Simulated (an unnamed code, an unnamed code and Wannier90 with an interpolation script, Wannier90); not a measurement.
**MgF2 (Sellaite): what limits a Wannier interpolation of GW**

Wanted: errors and cost of interpolated bands of MgF2 (Sellaite) under coarser or faulty settings.

Method: maximally localised Wannier functions from the overlaps of PBE states (plane waves, PAW), in Wannier90 4.0.3.

### 1. The starting structure

Symmetry: P4_2/mnm, No. 136, tetragonal system. Conventional cell: a = 4.625 Å, b = 4.625 Å, c = 3.052 Å, α = 90.00°, β = 90.00°, γ = 90.00°. Nearest to Mg lie 6 F at 1.98 to 2.00 Å. F has 3 Mg at 1.98 to 2.00 Å nearest. Farther neighbours and most contacts between anions are not listed.

The cell and positions come from the Crystallography Open Database and are kept as given unless a step says otherwise.

### 2. Wannier model on 8×8×12, by Wannier90

Localised functions give a small Hamiltonian that interpolates between mesh points at no cost.

The input, w.win:

```
num_iter = 1200
conv_tol = 1.0e-8
conv_window = 5
dis_num_iter = 4000
dis_conv_tol = 1.0e-8
dis_mix_ratio = 0.7
write_hr = true
use_ws_distance = false
num_print_cycles = 50
! dft wannier90 interface
! projections by site (counted from 0) and shell: 2 2P, 3 2P, 4 2P, 5 2P, 0 3S, 1 3S
! states of the run's bands (counted from 1): 1-32
num_bands = 32
num_wann  = 14
dis_win_min = -1.77
dis_win_max = 18.93
dis_froz_min = -1.77
dis_froz_max = 11.97
guiding_centres = true

begin unit_cell_cart
Ang
                    4.625                      0.0                      0.0
                      0.0                    4.625                      0.0
                      0.0                      0.0                    3.052
end unit_cell_cart

begin atoms_frac
Mg                       0.0                      0.0                      0.0
Mg                       0.5                      0.5                      0.5
F                      0.303                    0.303                      0.0
F                      0.197                    0.803                      0.5
F                      0.697                    0.697                      0.0
F                      0.803                    0.197                      0.5
end atoms_frac

mp_grid = 8 8 12

[... the mesh's points ...]
```

Command:

```console
> OMP_NUM_THREADS=1 mpirun -n 8 wannier90.x w > wannier90.x.log
```

Numbers of over 12 decimals in the logs are rounded to 6 here.

Log:

```text
TEM
                                    ------

                              Lattice Vectors (Ang)
                    a_1     4.625000   0.000000   0.000000
                    a_2     0.000000   4.625000   0.000000
                    a_3     0.000000   0.000000   3.052000

                   Unit Cell Volume:      65.28419  (Ang^3)

                        Reciprocal-Space Vectors (Ang^-1)
                    b_1     1.358527   0.000000   0.000000
                    b_2     0.000000   1.358527   0.000000
                    b_3     0.000000   0.000000   2.058711

 *----------------------------------------------------------------------------*
 |   Site       Fractional Coordinate          Cartesian Coordinate (Ang)     |
 +----------------------------------------------------------------------------+
 | mg   1   0.00000   0.00000   0.00000   |    0.00000   0.00000   0.00000    |
 | mg   2   0.50000   0.50000   0.50000   |    2.31250   2.31250   1.52600    |
 | f    1   0.30300   0.30300   0.00000   |    1.40138   1.40138   0.00000    |
 | f    2   0.19700   0.80300   0.50000   |    0.91113   3.71388   1.52600    |
 | f    3   0.69700   0.69700   0.00000   |    3.22362   3.22362   0.00000    |
 | f    4   0.80300   0.19700   0.50000   |    3.71388   0.91113   1.52600    |
 *----------------------------------------------------------------------------*
                                ------------
                                K-POINT GRID
                                ------------

             Grid size =  8 x  8 x 12      Total points =  768

 *---------------------------------- MAIN ------------------------------------*
 |  Number of Wannier Functions               :                14             |
 |  Number of Objective Wannier Functions     :                14             |
 |  Number of input Bloch states              :                32             |
 |  Output verbosity (1=low, 5=high)          :                 1             |
 |  Timing Level (1=low, 5=high)              :                 1             |
 |  Optimisation (0=memory, 3=speed)          :                 3             |
 |  Length Unit                               :               Ang             |
 |  Post-processing setup (write *.nnkp)      :                 F             |
 |  Using Gamma-only branch of algorithms     :                 F             |
 *----------------------------------------------------------------------------*
 *------------------------------- WANNIERISE ---------------------------------*
 |  Total number of iterations                :              1200             |
 |  Number of CG steps before reset           :                 5             |
 |  Trial step length for line search         :             2.000             |
 |  Convergence tolerence                     :         0.100E-07             |
[...]
------------------------------------------------------------------------------
 Initial State
  WF centre and spread    1  (  1.415782,  1.415782,  0.000000 )     0.58835109
  WF centre and spread    2  (  1.398577,  1.399422,  0.000000 )     0.59578332
  WF centre and spread    3  (  1.399422,  1.398577, -0.000000 )     0.59578332
[...]
Sum of centres and spreads ( 30.062500, 30.062500, 10.682000 )    14.08431428

      0     0.141E+02     0.0000000000       14.0843142815       5.21  <-- CONV
        O_D=      0.0009463 O_OD=      0.5938895 O_TOT=     14.0843143 <-- SPRD
 ------------------------------------------------------------------------------
 Cycle:      1
[...]
Sum of centres and spreads ( 30.062500, 30.062500, 10.682000 )    14.04732869

      1    -0.370E-01     0.1022096816       14.0473286909       5.24  <-- CONV
        O_D=      0.0009903 O_OD=      0.5568599 O_TOT=     14.0473287 <-- SPRD
 Delta: O_D=  0.4397293E-04 O_OD= -0.3702956E-01 O_TOT= -0.3698559E-01 <-- DLTA
 ------------------------------------------------------------------------------
 Cycle:     50
[...]
Sum of centres and spreads ( 30.062500, 30.062500, 10.682000 )    13.94724143

     50    -0.429E-06     0.0005024601       13.9472414250       6.38  <-- CONV
        O_D=      0.0006070 O_OD=      0.4571560 O_TOT=     13.9472414 <-- SPRD
 Delta: O_D= -0.5312269E-07 O_OD= -0.3762542E-06 O_TOT= -0.4293769E-06 <-- DLTA
 ------------------------------------------------------------------------------

             <<<     Delta < 1.000E-08  over  5 iterations     >>>
             <<< Wannierisation convergence criteria satisfied >>>

 Final State
[...]
WF centre and spread   13  ( -0.000000,  0.000000,  0.000000 )     3.58479478
  WF centre and spread   14  (  2.312500,  2.312500,  1.526000 )     3.58479478
  Sum of centres and spreads ( 30.062500, 30.062500, 10.682000 )    13.94723998

         Spreads (Ang^2)       Omega I      =    13.489478453
        ================       Omega D      =     0.000606188
                               Omega OD     =     0.457155337
    Final Spread (Ang^2)       Omega Total  =    13.947239978
 ------------------------------------------------------------------------------

 Writing checkpoint file w.chk... done

 *---------------------------------------------------------------------------*
 |                               PLOTTING                                    |
 *---------------------------------------------------------------------------*

 All done: wannier90 exiting
```

Hardware: 8 MPI ranks of Arm Neoverse V1, shared host.

This step gave:

- gauge-invariant spread: 13.49 Å²
- diagonal spread: 6.06e-4 Å²
- off-diagonal spread: 0.4572 Å²
- total spread: 13.95 Å²
- disentanglement steps: 362
- r.m.s. interpolation error: 0.003771 eV
- r.m.s. error near the gap: 0.004648 eV

Near the gap the model misses directly solved bands by 4.6 meV r.m.s. and by 119 meV at most in the window tested. This tests the starting bands, not the corrections carried with them.

### 3. Wannier model on 8×8×12, by the program's own minimiser

This step: maximally localised Wannier functions, PBE, plane waves, PAW.

The input, input.yaml:

```yaml
crystal:
  lattice:
    - [4.625, 0.0, 0.0]
    - [0.0, 4.625, 0.0]
    - [0.0, 0.0, 3.052]
  atoms:
    - { symbol: Mg, position: [0.0, 0.0, 0.0] }
    - { symbol: Mg, position: [0.5, 0.5, 0.5] }
    - { symbol: F, position: [0.303, 0.303, 0.0] }
    - { symbol: F, position: [0.197, 0.803, 0.5] }
    - { symbol: F, position: [0.697, 0.697, 0.0] }
    - { symbol: F, position: [0.803, 0.197, 0.5] }
kpoints:
  mp_grid: { grid: [4, 4, 6] }
hamiltonian:
  xc: pbe
scf:
  occupations: { method: fixed }
  n_extra_bands: 34
output:
  wannier:
    kmesh: [8, 8, 12]
    projections: [{ species: F, l: p, shell: 2 }, { species: Mg, l: s, shell: 3 }]
    minimise: true
    write_hr: true
    seedname: w
    conv_tol: 1.0e-06
    max_iter: 20000
    stability_check: false
    disentanglement:
      window: [-1.77, 18.93]
      frozen_window: [-1.77, 11.97]
      conv_tol: 1.0e-08
```

Command:

```console
> dft run input.yaml --threads 8 --pin off --max-ram 18432MiB --backend cpu --events-out ev --progress --plain --runs-dir out
```

Log:

```text
scf.n_extra_bands = 34 over 24 filled bands (N_el = 48.0): the run solves 58 bands
Engine: dft, aarch64-unknown-linux-gnu
Pseudopotentials: kind: paw
Pseudopotential: Mg, paw, valence charge 10, recommended cutoff 420 eV (normal), Mg.paw
Pseudopotential: F, paw, valence charge 7, recommended cutoff 420 eV (normal), F.paw
Functional definition: PBE
  parameter kappa = 0.804
  parameter beta = 0.066725
  exchange = pbe_x(kappa = kappa, mu = beta*pi^2/3)
  correlation = pbe_c(beta = beta)
Crystal: 6 atoms, lattice volume = 65.284 Å³
Basis set: ecut = 420 eV, 1259 PW (Γ)
Bands: 58, of which v1, the nominal top of the filled ones, is band 24 counted from 1 (23 counted from 0)
Symmetry: 16 space group operations
Space group: P42/mnm (ITA 136), of the structure as read, at distance tolerance 4.0e-5 Å
k-points: 24 of 96
Non-local potential: Mg, projectors of the file, l = 0: 3, l = 1: 2, l = 2: 1
Non-local potential: F, projectors of the file, l = 0: 2, l = 1: 2, l = 2: 1
PAW form: soft (Blöchl's): semilocal exchange-correlation on the pseudo side does not see the compensation charge
PAW one-centre angular grid: Mg, 110 points (default); XC on 64 Gauss nodes
PAW one-centre angular grid: F, 110 points (default); XC on 64 Gauss nodes
Initial density: superposition of atomic densities (neutral atoms: chi_scale 0, normalization atom), corrected by the library's trained network
Initial wavefunctions: pseudopotential atomic-orbital guess
Functional: x = pbe(κ = 0.804, μ = 0.219515), c = pbe(β = 0.066725)
[...]
SCF 1 converged in 6 iterations: F = -7091.070335 eV  dr2 = 6.30e-9
[...]
NSCF: frozen V_eff on 109 k-points
the Wannier pass solved 109 of the 768 points of its mesh, and has the states at the others by symmetry: states obtained by the crystal's operations at points that were solved too leave a residual of 6.39e-13 eV (read by the count's bands and the next), within 6.67e-6 eV
SCF converged after 6 iterations
Free energy (F): -7091.070335 eV
Harris-Foulkes:  -7091.070335 eV  (|F-HF|=5.25e-10)
Internal energy: -7091.070335 eV  (E = F + TS)
E sigma→0 (E₀):  -7091.070335 eV
Fermi energy:    2.439571 eV
--- Per-component energies (eV) ---
  E_band       = -818.075959
  E_kinetic    = 987.640699
  E_local      = -5308.388516  (includes V_loc(G=0)·N_el)
  E_nonlocal   = 483.940486
  E_hartree    = 1914.121324
  E_xc         = -380.941328
  E_vxc        = -488.810392  (∫ρ·V_xc dr)
  E_paw        = -1387.886524  (= ΣΔE_a)
  E_vpaw       = -320.713108  (= ΣTr[D̂ρ^β])
  E_aug_tail   = 0.008348  (compensation charges beyond the density's cutoff)
  E_ewald      = -3399.564823
  E_smearing   = -0.000000  (= −TS)
  E_closure    = -0.000000  (closes the sum)
  Σ components = -7091.070335   (vs F -7091.070335, Δ=0.00e0)
--- Band table (eV; the first three rows and the last of 24) ---
  k-point 0: bands = [... 20 lower, 1.7170, 2.1202, 2.1202, 2.4396, 9.5742, 14.7310, 14.7310, 16.2111, ... 30 higher]
  k-point 1: bands = [... 20 lower, 1.2334, 2.0290, 2.0290, 2.3048, 10.3702, 15.3341, 15.3341, 16.5084, ... 30 higher]
  k-point 2: bands = [... 20 lower, 0.8512, 1.7869, 1.7869, 1.9039, 12.1960, 16.0854, 16.6421, 16.6421, ... 30 higher]
  k-point 23: bands = [... 20 lower, 1.8323, 1.8323, 1.9617, 1.9617, 15.7851, 15.7851, 15.7921, 15.7921, ... 30 higher]
Wannier search: line search 1 of at most 20000: gauge-dependent spread (as the search counts it) 0.5579803 Å², largest recent change 3.7e-2 Å² against conv_tol 1.0e-6 Å², 0 stops escaped
```

Elapsed: 12 s, on 8 threads; peak memory 1.3 GiB.

Numbers from this step:

```
gauge-invariant spread     : 13.49 Å²
diagonal spread            : 6.08e-4 Å²
off-diagonal spread        : 0.4573 Å²
total spread               : 13.95 Å²
least projectability       : 0.5488
localisation steps         : 51
disentanglement steps      : 340
r.m.s. interpolation error : 0.003769 eV
r.m.s. error near the gap  : 0.004645 eV
```

Near the gap the model misses directly solved bands by 4.6 meV r.m.s. and by 119 meV at most in the window tested. This tests the starting bands, not the corrections carried with them.

Frozen up to 9.53 eV; above it the model need not follow the bands. Electronic bands along the path, in eV, zero at the valence-band top; v1 is the highest filled band, c1 the lowest empty one:

| point | v4 | v3 | v2 | v1 | c1 | c2 |
| --- | --- | --- | --- | --- | --- | --- |
| Γ | -0.72 | -0.32 | -0.32 | 0.00 | 7.13 | 14.52 |
| halfway | -0.82 | -0.80 | -0.36 | -0.15 | 7.88 | 12.64 |
| X | -0.97 | -0.97 | -0.38 | -0.38 | 9.79 | 9.79 |
| halfway | -1.06 | -1.06 | -0.51 | -0.51 | 10.37 | 10.37 |
| M | -0.94 | -0.94 | -0.77 | -0.77 | 11.25 | 11.25 |
| halfway | -1.06 | -0.88 | -0.49 | -0.27 | 8.52 | 11.92 |
| Γ | -0.72 | -0.32 | -0.32 | 0.00 | 7.13 | 14.52 |
| halfway | -1.60 | -0.52 | -0.52 | -0.30 | 8.77 | 14.80 |
| Z | -1.15 | -1.15 | -0.85 | -0.85 | 12.57 | 12.57 |
| halfway | -0.94 | -0.94 | -0.76 | -0.76 | 13.22 | 13.22 |
| R | -0.73 | -0.73 | -0.66 | -0.66 | 13.74 | 13.74 |
| halfway | -0.71 | -0.71 | -0.57 | -0.57 | 13.92 | 13.92 |
| A | -0.61 | -0.61 | -0.48 | -0.48 | 14.13 | 14.13 |
| halfway | -0.87 | -0.76 | -0.70 | -0.69 | 13.40 | 13.69 |
| Z | -1.15 | -1.15 | -0.85 | -0.85 | 12.57 | 12.57 |
| jump to X | -0.97 | -0.97 | -0.38 | -0.38 | 9.79 | 9.79 |
| halfway | -0.92 | -0.92 | -0.47 | -0.47 | 11.29 | 11.29 |
| R | -0.73 | -0.73 | -0.66 | -0.66 | 13.74 | 13.74 |
| jump to M | -0.94 | -0.94 | -0.77 | -0.77 | 11.25 | 11.25 |
| halfway | -0.69 | -0.69 | -0.62 | -0.62 | 12.28 | 12.28 |
| A | -0.61 | -0.61 | -0.48 | -0.48 | 14.13 | 14.13 |

The same for Kohn-Sham, solved directly:

| point | v4 | v3 | v2 | v1 | c1 | c2 |
| --- | --- | --- | --- | --- | --- | --- |
| Γ | -0.72 | -0.32 | -0.32 | 0.00 | 7.13 | 12.29 |
| X | -0.97 | -0.97 | -0.38 | -0.38 | 9.54 | 9.54 |
| M | -0.94 | -0.94 | -0.77 | -0.77 | 11.25 | 11.25 |
| Γ | -0.72 | -0.32 | -0.32 | 0.00 | 7.13 | 12.29 |
| Z | -1.15 | -1.15 | -0.85 | -0.85 | 11.87 | 11.87 |
| R | -0.73 | -0.73 | -0.66 | -0.66 | 12.78 | 12.78 |
| A | -0.61 | -0.61 | -0.48 | -0.48 | 13.35 | 13.35 |
| Z | -1.15 | -1.15 | -0.85 | -0.85 | 11.87 | 11.87 |
| X | -0.97 | -0.97 | -0.38 | -0.38 | 9.54 | 9.54 |
| R | -0.73 | -0.73 | -0.66 | -0.66 | 12.78 | 12.78 |
| M | -0.94 | -0.94 | -0.77 | -0.77 | 11.25 | 11.25 |
| A | -0.61 | -0.61 | -0.48 | -0.48 | 13.35 | 13.35 |

[end of part 1 of 2]

[Paths, hosts, dates, memory and timing lines, banners, echoed tables and standing remarks are left out of the program output.]

[Logs are printed without paths, hosts, clocks, repeated set-up lines and the standing remarks that a program may print on its own settings, such as how far it seeks lower states.]

[Runs of the session that timed out or met a known fault of the program may be left out.]

[Hosts, paths, dates, database ids (printed as entryN), source tags and the programs' standing remarks are cut or masked in the printed files.]
